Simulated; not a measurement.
**Bands, cutoff and cost in G0W0 for GaP (P6_3mc)**

How do accuracy and time trade against each other in G0W0 on GaP (P6_3mc)?

Main program and level: unnamed code; G0W0 on r2SCAN, plane waves, PAW; PAW set soft_1.

## Step 1: The structure

Symmetry: P6_3mc, No. 186, hexagonal system. The conventional cell has a = 3.842 Å, b = 3.842 Å, c = 6.333 Å, α = 90.00°, β = 90.00°, γ = 120.00°. Ga has 4 P at 2.36 to 2.37 Å nearest. Nearest to P lie 4 Ga at 2.36 to 2.37 Å. Farther neighbours are not listed.

As a file:

```cif
data_structure
_symmetry_space_group_name_H-M 'P6_3mc'
_symmetry_Int_Tables_number 186
_cell_length_a 3.8417
_cell_length_b 3.8417
_cell_length_c 6.3329
_cell_angle_alpha 90.000
_cell_angle_beta 90.000
_cell_angle_gamma 120.000
_cell_volume 80.94
loop_
_atom_site_label
_atom_site_type_symbol
_atom_site_symmetry_multiplicity
_atom_site_Wyckoff_symbol
_atom_site_fract_x
_atom_site_fract_y
_atom_site_fract_z
_atom_site_occupancy
Ga1 Ga 2 b 0.66667 0.33333 0.50005 1
P1 P 2 b 0.66667 0.33333 0.87395 1
```

The cell and positions are those that the Materials Project relaxed with its own functionals (PBE, PBE+U or r2SCAN), kept fixed. This is not the form that GaP usually takes at ambient conditions.

## Step 2: 85 empty bands, screening to 60 eV

Now the one-shot GW correction: screening in the RPA, then the self-energy of the levels asked for. This step takes PAW set soft_1 files.

input.yaml

```yaml
crystal:
  lattice:
    - [3.8417188846, 0.0, 0.0]
    - [-1.9208594423, 3.3270261483, 0.0]
    - [0.0, 0.0, 6.33293273]
  atoms:
    - { symbol: Ga, position: [0.66666667, 0.33333333, 0.50005449] }
    - { symbol: Ga, position: [0.33333333, 0.66666667, 5.449e-05] }
    - { symbol: P, position: [0.66666667, 0.33333333, 0.87394551] }
    - { symbol: P, position: [0.33333333, 0.66666667, 0.37394551] }
kpoints:
  mp_grid: { grid: [6, 6, 4] }
hamiltonian:
  xc: r2scan
  pseudopotentials: { kind: paw, paw: { folder: soft_1 } }
scf:
  occupations: { method: fixed }
gw:
  n_empty_bands: 85
  ecut_chi: 60
  qp_bands: [v2, c2]
  qp_kpoints: band_edges
  screening: { model: contour_deformation }
```

On the command line:

```console
> dft run input.yaml --threads 3 --pin off --max-ram 92160MiB --backend cuda --events-out ev --progress --plain --runs-dir out --devices 1 --max-vram 13GiB
```

Numbers of over 12 decimals in the logs are rounded to 6 here.

The program printed:

```text
GPUs: using 1 of 1 available (devices: 1).
Engine: dft, x86_64-unknown-linux-gnu
Pseudopotentials: kind: paw
Pseudopotential: Ga, paw, valence charge 13, recommended cutoff 500 eV (meta_gga), soft_1/Ga.paw
Pseudopotential: P, paw, valence charge 5, recommended cutoff 500 eV (meta_gga), soft_1/P.paw
Functional definition: r2SCAN
  parameter k0 = 0.174
  parameter k1 = 0.065
  parameter a1 = 4.9479
  exchange = r2scan_x(k0 = k0, k1 = k1, a1 = a1)
  correlation = r2scan_c
device memory: the entry about to start is reckoned to put 1.2 GiB on a device that reports 47.8 GiB free (of which the cap on the GPU budget leaves the run 13.0 GiB)
GPU FFT provider: cuFFT
GPU libraries: cuBLAS 13.8.2, cuFFT 12.4.0, cuSOLVER 12.3.4
Crystal: 4 atoms, lattice volume = 80.944 Å³
Basis set: ecut = 500 eV, 2033 PW (Γ), exchange–correlation on 120×120×192 points (64 copies of the dense FFT grid, shifted against one another)
Bands: 22, of which v1, the nominal top of the filled ones, is band 18 counted from 1 (17 counted from 0)
Symmetry: 12 space group operations
Space group: P63mc (ITA 186), of the structure as read, at distance tolerance 4.3e-5 Å
k-points: 21 of 144 (time reversal used)
Non-local potential: Ga, projectors of the file, l = 0: 2, l = 1: 2, l = 2: 3, l = 3: 1
Non-local potential: P, projectors of the file, l = 0: 2, l = 1: 2, l = 2: 1
PAW form: soft (Blöchl's): semilocal exchange-correlation on the pseudo side does not see the compensation charge
PAW frozen core: Ga, regenerated for the run's functional (the file was generated under x = pbe(κ = 0.804, μ = 0.219515), c = pbe(β = 0.066725))
PAW frozen core: P, regenerated for the run's functional (the file was generated under x = pbe(κ = 0.804, μ = 0.219515), c = pbe(β = 0.066725))
PAW one-centre angular grid: Ga, 590 points (default); XC on 160 Gauss nodes
PAW one-centre angular grid: P, 302 points (default); XC on 160 Gauss nodes
Initial density: superposition of atomic densities (chi_scale 0.1, normalization cell, long waves kept (reshape's long-wave potential 0.00 eV rms))
Initial wavefunctions: pseudopotential atomic-orbital guess
GPU buffer pool allocated for 43200 grid points (all kernels)
GPU transforms: local potential and band sums: pruned to the plane-wave sphere, on 30×30×48
Functional: x = r2scan, c = r2scan; τ floored in thin density (d = 2e-4 eV/Å³)
SCF iter   1: F=—  HF=-9100.929202 eV  |F-HF|=—  |Δ(HF+E_count)|=         —  Δρ=5.03e-2  dr2=1.36e0  dr2_τ=3.46e-2  ethr=3.10e-3  ⟨swp⟩=5.0  Hψ=1962  notcnv=0  defer=40
preconditioner: auto → Resta (q_TF=auto, 2.384 Å⁻¹)  ε∞=3.9  [insulator: Δε(μ)=1.815 eV  Ē_g=14.567 eV  n_scr=22 (ndim 8)  ℏωp=24.8 eV  f_vac=0.000  ε∞_Penn≈3.9]
SCF iter   2: F=—  HF=-9100.896767 eV  |F-HF|=—  |Δ(HF+E_count)|=   3.24e-2  Δρ=2.85e-2  dr2=4.44e-1  dr2_τ=2.35e-3  ethr=3.10e-3  ⟨swp⟩=2.0  Hψ=676  notcnv=0  defer=39
SCF iter   3: F=—  HF=-9100.929798 eV  |F-HF|=—  |Δ(HF+E_count)|=   3.30e-2  Δρ=3.24e-3  dr2=1.31e-2  dr2_τ=2.55e-4  ethr=1.23e-3  ⟨swp⟩=2.4  Hψ=612  notcnv=0  defer=40
SCF iter   4: F=—  HF=-9100.930553 eV  |F-HF|=—  |Δ(HF+E_count)|=   7.56e-4  Δρ=2.32e-3  dr2=2.30e-3  dr2_τ=2.34e-5  ethr=3.64e-5  ⟨swp⟩=2.9  Hψ=917  notcnv=0  defer=40
SCF iter   5: F=—  HF=-9100.929573 eV  |F-HF|=—  |Δ(HF+E_count)|=   9.80e-4  Δρ=6.18e-4  dr2=3.97e-4  dr2_τ=7.57e-6  ethr=6.39e-6  ⟨swp⟩=2.0  Hψ=884  notcnv=0  defer=40
SCF iter   6: F=—  HF=-9100.929639 eV  |F-HF|=—  |Δ(HF+E_count)|=   6.60e-5  Δρ=1.57e-4  dr2=3.31e-5  dr2_τ=2.09e-7  ethr=1.10e-6  ⟨swp⟩=2.0  Hψ=882  notcnv=0  defer=40
SCF iter   7: F=—  HF=-9100.929643 eV  |F-HF|=—  |Δ(HF+E_count)|=   4.04e-6  Δρ=3.50e-5  dr2=1.14e-6  dr2_τ=9.81e-9  ethr=9.20e-8  ⟨swp⟩=2.0  Hψ=840  notcnv=0  defer=3
SCF iter   8: F=-9100.929644 eV  HF=-9100.929644 eV  |F-HF|=2.41e-9  |Δ(HF+E_count)|=   4.87e-7  Δρ=6.25e-6  dr2=2.13e-8  dr2_τ=2.32e-10  ethr=2.78e-10  ⟨swp⟩=5.1  Hψ=2136  notcnv=0
SCF 1 converged in 8 iterations: F = -9100.929644 eV  dr2 = 2.13e-8
  greatest PAW one-centre occupation: 0.993 electrons in one spin orbital (limit 2), on the Ga atom at site 1 (counted from 0), in its partial waves of l = 2
device memory: the entry about to start is reckoned to put 1.3 GiB (of the 1.4 GiB reckoned in all, the device holds 0.1 GiB already) on a device that reports 45.7 GiB free (of which the cap on the GPU budget leaves the run 12.9 GiB)
NSCF: frozen V_eff on 21 k-points, pencils in batches of 32, up to order 88
the band table was solved once the SCF had ended and its energy, with any forces and stress, was formed, with the checks that follow a solve (2429 applications of the Hamiltonian). They found nothing against the state; the energy, forces and stress were not computed again (output.eigenvalues in the input reference)
device memory: the entry about to start is reckoned to put 2.5 GiB on a device that reports 46.5 GiB free (of which the cap on the GPU budget leaves the run 13.0 GiB)
NSCF: frozen V_eff on 21 k-points
G₀W₀ screening: q 1/21
[... further progress lines ...]
SCF converged after 8 iterations
Free energy (F): -9100.929644 eV
Harris-Foulkes:  -9100.929644 eV  (|F-HF|=2.41e-9)
Internal energy: -9100.929644 eV  (E = F + TS)
E sigma→0 (E₀):  -9100.929644 eV
Fermi energy:    6.993960 eV
--- Per-component energies (eV) ---
  E_band       = -135.480229
  E_kinetic    = 360.311108
  E_local      = -3360.319300  (includes V_loc(G=0)·N_el)
  E_nonlocal   = -117.898283
  E_hartree    = 2039.309288
  E_xc         = -251.464269
  E_vxc        = -246.251941  (∫ρ·V_xc dr)
  E_paw        = -5146.444078  (= ΣΔE_a)
  E_vpaw       = -861.715377  (= ΣTr[D̂ρ^β])
  E_aug_tail   = 0.000064  (compensation charges beyond the density's cutoff)
  E_vtau       = 11.773863  (kinetic-family band-sum trace: ∫τ·v_τ [+ j·A + Jᵃ·Aᵃ] dr)
  E_ewald      = -2622.936358
  E_core_change = -1.487815  (= ΣΔE_core)
  E_smearing   = -0.000000  (= −TS)
  E_closure    = 0.000000  (closes the sum)
  Σ components = -9100.929644   (vs F -9100.929644, Δ=0.00e0)
--- Band table (eV; the first three rows and the last of 21) ---
  k-point 0: bands = [... 14 lower, 5.6913, 6.8031, 6.9940, 6.9940, 8.7318, 9.3735, 10.9137, 10.9137]
  k-point 1: bands = [... 14 lower, 5.8454, 5.8454, 6.7527, 6.7527, 8.9390, 10.1699, 11.1353, 11.1353]
  k-point 2: bands = [... 14 lower, 6.2581, 6.2581, 6.2581, 6.2581, 9.5300, 9.5300, 11.7165, 11.7165]
  k-point 20: bands = [... 14 lower, 2.8846, 2.8846, 5.1629, 5.1629, 9.8113, 9.8113, 12.1229, 12.1229]
--- G₀W₀: contour deformation, 6 samples at zero and on the imaginary axis and 1 off it, 144 q-points, 85 empty bands' worth ---
  eigenvalues of the whole cell's RPA ε∞ on this k-mesh (on a slab, of 1 + 4πα/V) = 8.7087, 9.3731, 9.3731; static W/v taken at q = 0 is 0.108812
  bands read: the sum over 103 bands ends inside a degenerate multiplet in 8 slots, whose members it reads at an even weight; the widest, k=2: bands 101 to 104 (counted from 1) at 3/4 each
  gw.qp_kpoints: band_edges: 14 of 21 stored k-points solved, in 1 pass; an edge of the gap read off the rows below is read off those points alone
    valence top: of the k-points left out ik 4 came nearest to being solved in a further pass, in band 18 (counted from 1, as in the quasiparticle table): it holds the edge there only if its correction is more favourable than any solved in that band by at least 0.651 eV; those differ by 0.149 eV
    conduction bottom: of the k-points left out ik 4 came nearest to being solved in a further pass, in band 19 (counted from 1, as in the quasiparticle table): it holds the edge there only if its correction is more favourable than any solved in that band by at least 0.649 eV; those differ by 0.363 eV
    ik  band        ε_KS         Σx   Σc(E_QP)       V_xc       Z   E_QP_lin       E_QP  E_QP is
     0    17      6.9940   -17.2038     1.5322   -15.6137  0.7814     6.9360     6.9361  root
     0    18      6.9940   -17.2038     1.5322   -15.6137  0.7814     6.9360     6.9361  root
     0    19      8.7318    -9.2411    -3.5198   -13.2498  0.7966     9.2228     9.2207  root
     0    20      9.3735   -10.5660    -3.6871   -14.8290  0.7919     9.9526     9.9493  root
     1    17      6.7527   -17.0569     1.5985   -15.3903  0.7804     6.6845     6.6846  root
     1    18      6.7527   -17.0569     1.5985   -15.3903  0.7804     6.6845     6.6846  root
     1    19      8.9390    -9.1465    -3.5696   -13.2139  0.7959     9.4391     9.4368  root
     1    20     10.1699    -9.8389    -3.8518   -14.2887  0.7870    10.7719    10.7678  root
     2    17      6.2581   -16.8359     1.7417   -15.0048  0.7780     6.1687     6.1688  root
     2    18      6.2581   -16.8359     1.7417   -15.0048  0.7780     6.1687     6.1688  root
     2    19      9.5300    -8.9882    -3.7125   -13.2294  0.7932    10.0615    10.0587  root
     2    20      9.5300    -8.9882    -3.7125   -13.2294  0.7932    10.0615    10.0587  root
     3    17      6.4093   -16.6986     1.5775   -15.0430  0.7803     6.3312     6.3312  root
     3    18      6.6246   -17.0001     1.6398   -15.2882  0.7799     6.5524     6.5525  root
     3    19      9.5407    -8.4457    -3.6516   -12.5813  0.7931    10.0272    10.0248  root
     3    20     10.2612    -9.7068    -3.8018   -14.0802  0.7856    10.8366    10.8328  root
     5    17      5.7849   -16.5428     1.8528   -14.5805  0.7749     5.6753     5.6754  root
     5    18      5.7849   -16.5428     1.8528   -14.5805  0.7749     5.6753     5.6754  root
     5    19     10.1662    -8.2775    -3.8198   -12.5905  0.7894    10.6623    10.6594  root
     5    20     10.1662    -8.2775    -3.8198   -12.5905  0.7894    10.6623    10.6594  root
     6    17      5.3006   -15.9323     1.8281   -13.9686  0.7730     5.1648     5.1651  root
     6    18      5.9945   -16.7486     1.8402   -14.8121  0.7760     5.8982     5.8983  root
     6    19      9.0161    -7.8021    -3.5182   -11.6742  0.7984     9.3711     9.3699  root
     6    20     10.4356    -8.8673    -3.9444   -13.3565  0.7853    10.9840    10.9805  root
[...]
18    17      3.7567   -15.8100     2.4595   -13.1536  0.7515     3.5591     3.5598  root
    18    18      4.0053   -15.9489     2.4390   -13.3030  0.7547     3.7979     3.7985  root
    18    19      9.4206    -6.1174    -3.5826    -9.8657  0.8031     9.5865     9.5862  root
    18    20     12.4203    -8.8476    -4.7068   -14.2292  0.7498    13.1056    13.0950  root
    20    17      5.1629   -16.3959     2.0332   -14.2551  0.7698     5.0553     5.0554  root
    20    18      5.1629   -16.3959     2.0332   -14.2551  0.7698     5.0553     5.0554  root
    20    19      9.8113    -8.3315    -3.7419   -12.5204  0.7937    10.2604    10.2583  root
    20    20      9.8113    -8.3315    -3.7419   -12.5204  0.7937    10.2604    10.2583  root
```

Wall time 17 s (1 × NVIDIA H100 80GB HBM3 (shared by 6 runs) with 3 threads of AMD EPYC 7R13 (Zen 3), shared host); peak memory 1.3 GiB; 19 s of CPU time.

Numbers from this step:

| Item | Value |
| --- | --- |
| bands summed | 103 |
| RPA ε∞ on this mesh (eigenvalues) | 8.709, 9.373, 9.373 |
| plane waves in the screening matrix | 97 |
| q-points in the mesh | 144 |
| G0W0 gap on the mesh | 2.153 eV |
| k of the valence top | 0, 0, 0 |
| k of the conduction bottom | 0, -0.5, 0 |
| starting gap on the mesh | 1.738 eV |
| Z at the valence top | 0.7814 |
| Z at the conduction bottom | 0.8004 |
| least direct G0W0 gap on the computed points | 2.285 eV |

The gap on the mesh goes from 1.74 eV to 2.15 eV, a correction of +0.42 eV, though a band edge has moved to another state.

## Step 3: 241 empty bands, screening to 120 eV

Another rung: the empty bands reach about as high as the screening cutoff, so the two stay in balance.

Changes to input.yaml since step 2:

```diff
@@ -18,4 +18,4 @@
 gw:
-  n_empty_bands: 85
-  ecut_chi: 60
+  n_empty_bands: 241
+  ecut_chi: 120
   qp_bands: [v2, c2]
```

The program printed:

```text
GPUs: using 1 of 1 available (devices: 1).
[...]
GPU FFT provider: cuFFT
GPU libraries: cuBLAS 13.8.2, cuFFT 12.4.0, cuSOLVER 12.3.4
Crystal: 4 atoms, lattice volume = 80.944 Å³
Basis set: ecut = 500 eV, 2033 PW (Γ), exchange–correlation on 120×120×192 points (64 copies of the dense FFT grid, shifted against one another)
Bands: 22, of which v1, the nominal top of the filled ones, is band 18 counted from 1 (17 counted from 0)
Symmetry: 12 space group operations
[...]
k-points: 21 of 144 (time reversal used)
[...]
GPU buffer pool allocated for 43200 grid points (all kernels)
[...]
SCF iter   1: F=—  HF=-9100.929202 eV  |F-HF|=—  |Δ(HF+E_count)|=         —  Δρ=5.03e-2  dr2=1.36e0  dr2_τ=3.46e-2  ethr=3.10e-3  ⟨swp⟩=5.0  Hψ=1962  notcnv=0  defer=40
[...]
SCF iter   8: F=-9100.929644 eV  HF=-9100.929644 eV  |F-HF|=2.41e-9  |Δ(HF+E_count)|=   4.87e-7  Δρ=6.25e-6  dr2=2.13e-8  dr2_τ=2.32e-10  ethr=2.78e-10  ⟨swp⟩=5.1  Hψ=2136  notcnv=0
SCF 1 converged in 8 iterations: F = -9100.929644 eV  dr2 = 2.13e-8
[...]
NSCF: frozen V_eff on 21 k-points, pencils in batches of 32, up to order 88
[...]
NSCF: frozen V_eff on 21 k-points
G₀W₀ screening: q 1/21
[... further progress lines ...]
SCF converged after 8 iterations
Free energy (F): -9100.929644 eV
[...]
Internal energy: -9100.929644 eV  (E = F + TS)
E sigma→0 (E₀):  -9100.929644 eV
Fermi energy:    6.993960 eV
[...]
--- Band table (eV; the first three rows and the last of 21) ---
  k-point 0: bands = [... 14 lower, 5.6913, 6.8031, 6.9940, 6.9940, 8.7318, 9.3735, 10.9137, 10.9137]
  k-point 1: bands = [... 14 lower, 5.8454, 5.8454, 6.7527, 6.7527, 8.9390, 10.1699, 11.1353, 11.1353]
  k-point 2: bands = [... 14 lower, 6.2581, 6.2581, 6.2581, 6.2581, 9.5300, 9.5300, 11.7165, 11.7165]
  k-point 20: bands = [... 14 lower, 2.8846, 2.8846, 5.1629, 5.1629, 9.8113, 9.8113, 12.1229, 12.1229]
[...]
0    17      6.9940   -17.2038     1.2027   -15.6137  0.7777     6.6053     6.6066  root
     0    18      6.9940   -17.2038     1.2027   -15.6137  0.7777     6.6053     6.6066  root
     0    19      8.7318    -9.2411    -3.8232   -13.2498  0.7949     8.9176     8.9173  root
     0    20      9.3735   -10.5660    -4.0771   -14.8290  0.7895     9.5596     9.5593  root
     1    17      6.7527   -17.0569     1.2721   -15.3903  0.7770     6.3568     6.3582  root
     1    18      6.7527   -17.0569     1.2721   -15.3903  0.7770     6.3568     6.3582  root
     1    19      8.9390    -9.1465    -3.8762   -13.2139  0.7942     9.1306     9.1302  root
     1    20     10.1699    -9.8389    -4.2162   -14.2887  0.7846    10.4039    10.4033  root
[...]
20    17      5.1629   -16.3959     1.7241   -14.2551  0.7672     4.7441     4.7463  root
    20    18      5.1629   -16.3959     1.7241   -14.2551  0.7672     4.7441     4.7463  root
    20    19      9.8113    -8.3315    -4.0065   -12.5204  0.7922     9.9940     9.9937  root
    20    20      9.8113    -8.3315    -4.0065   -12.5204  0.7922     9.9940     9.9937  root
```

It took 34 s on 1 × NVIDIA H100 80GB HBM3 (shared by 6 runs) with 3 threads; peak memory 1.6 GiB.

This step gave:

```yaml
bands_summed: 259
rpa_eps_infinity_on_this_mesh_eigenvalues: 8.667, 9.367, 9.367
plane_waves_in_the_screening_matrix: 245
q_points_in_the_mesh: 144
g0w0_gap_on_the_mesh: 2.270 eV
k_of_the_valence_top: 0, 0, 0
k_of_the_conduction_bottom: 0, -0.5, 0
starting_gap_on_the_mesh: 1.738 eV
z_at_the_valence_top: 0.7777
z_at_the_conduction_bottom: 0.7993
least_direct_g0w0_gap_on_the_computed_points: 2.311 eV
```

Against the run with 6×6×4 mesh, 85 empty bands, screening to 60 eV, PAW set soft_1 files, the gap moves by +0.12 eV.

## Step 4: 519 empty bands, screening to 200 eV

Changes to input.yaml since step 3:

```diff
@@ -18,4 +18,4 @@
 gw:
-  n_empty_bands: 241
-  ecut_chi: 120
+  n_empty_bands: 519
+  ecut_chi: 200.0
   qp_bands: [v2, c2]
```

The program printed:

```text
GPUs: using 1 of 1 available (devices: 1).
[...]
GPU FFT provider: cuFFT
GPU libraries: cuBLAS 13.8.2, cuFFT 12.4.0, cuSOLVER 12.3.4
Crystal: 4 atoms, lattice volume = 80.944 Å³
Basis set: ecut = 500 eV, 2033 PW (Γ), exchange–correlation on 120×120×192 points (64 copies of the dense FFT grid, shifted against one another)
Bands: 22, of which v1, the nominal top of the filled ones, is band 18 counted from 1 (17 counted from 0)
[...]
1    20     10.1699    -9.8389    -4.3698   -14.2887  0.7842    10.2498    10.2498  root
[...]
20    17      5.1629   -16.3959     1.6001   -14.2551  0.7668     4.6185     4.6222  root
    20    18      5.1629   -16.3959     1.6001   -14.2551  0.7668     4.6185     4.6222  root
    20    19      9.8113    -8.3315    -4.1150   -12.5204  0.7919     9.8852     9.8852  root
    20    20      9.8113    -8.3315    -4.1150   -12.5204  0.7919     9.8852     9.8852  root
[key lines of the parts left out:]
SCF converged after 8 iterations
Free energy (F): -9100.929644 eV
Fermi energy:    6.993960 eV
```

Wall time 44 s (1 × NVIDIA H100 80GB HBM3 (shared by 6 runs) with 3 threads); peak memory 2.5 GiB.

Numbers from this step:

| Quantity | Value |
| --- | --- |
| bands summed | 537 |
| RPA ε∞ on this mesh (eigenvalues) | 8.672, 9.370, 9.370 |
| plane waves in the screening matrix | 549 |
| G0W0 gap on the mesh | 2.314 eV |
| k of the valence top | 0, 0, 0 |
| k of the conduction bottom | 0, 0, 0 |
| starting gap on the mesh | 1.738 eV |
| least direct G0W0 gap on the computed points | 2.314 eV |

Against the run with 6×6×4 mesh, 241 empty bands, screening to 120 eV, PAW set soft_1 files, the gap moves by +0.04 eV.

(Continued in part 2 of 2.)

[Paths, hosts, dates, memory and timing lines, banners, echoed tables and standing remarks are left out of the program output.]

[Logs are printed without paths, hosts, clocks, repeated set-up lines and the standing remarks that a program may print on its own settings, such as how far it seeks lower states.]

[Runs of the session that timed out or met a known fault of the program may be left out.]

[Cells called generated may have been cut or substituted from an entry of the Crystallography Open Database or the Materials Project.]

[Hosts, paths, dates, database ids (printed as entryN), source tags and the programs' standing remarks are cut or masked in the printed files.]
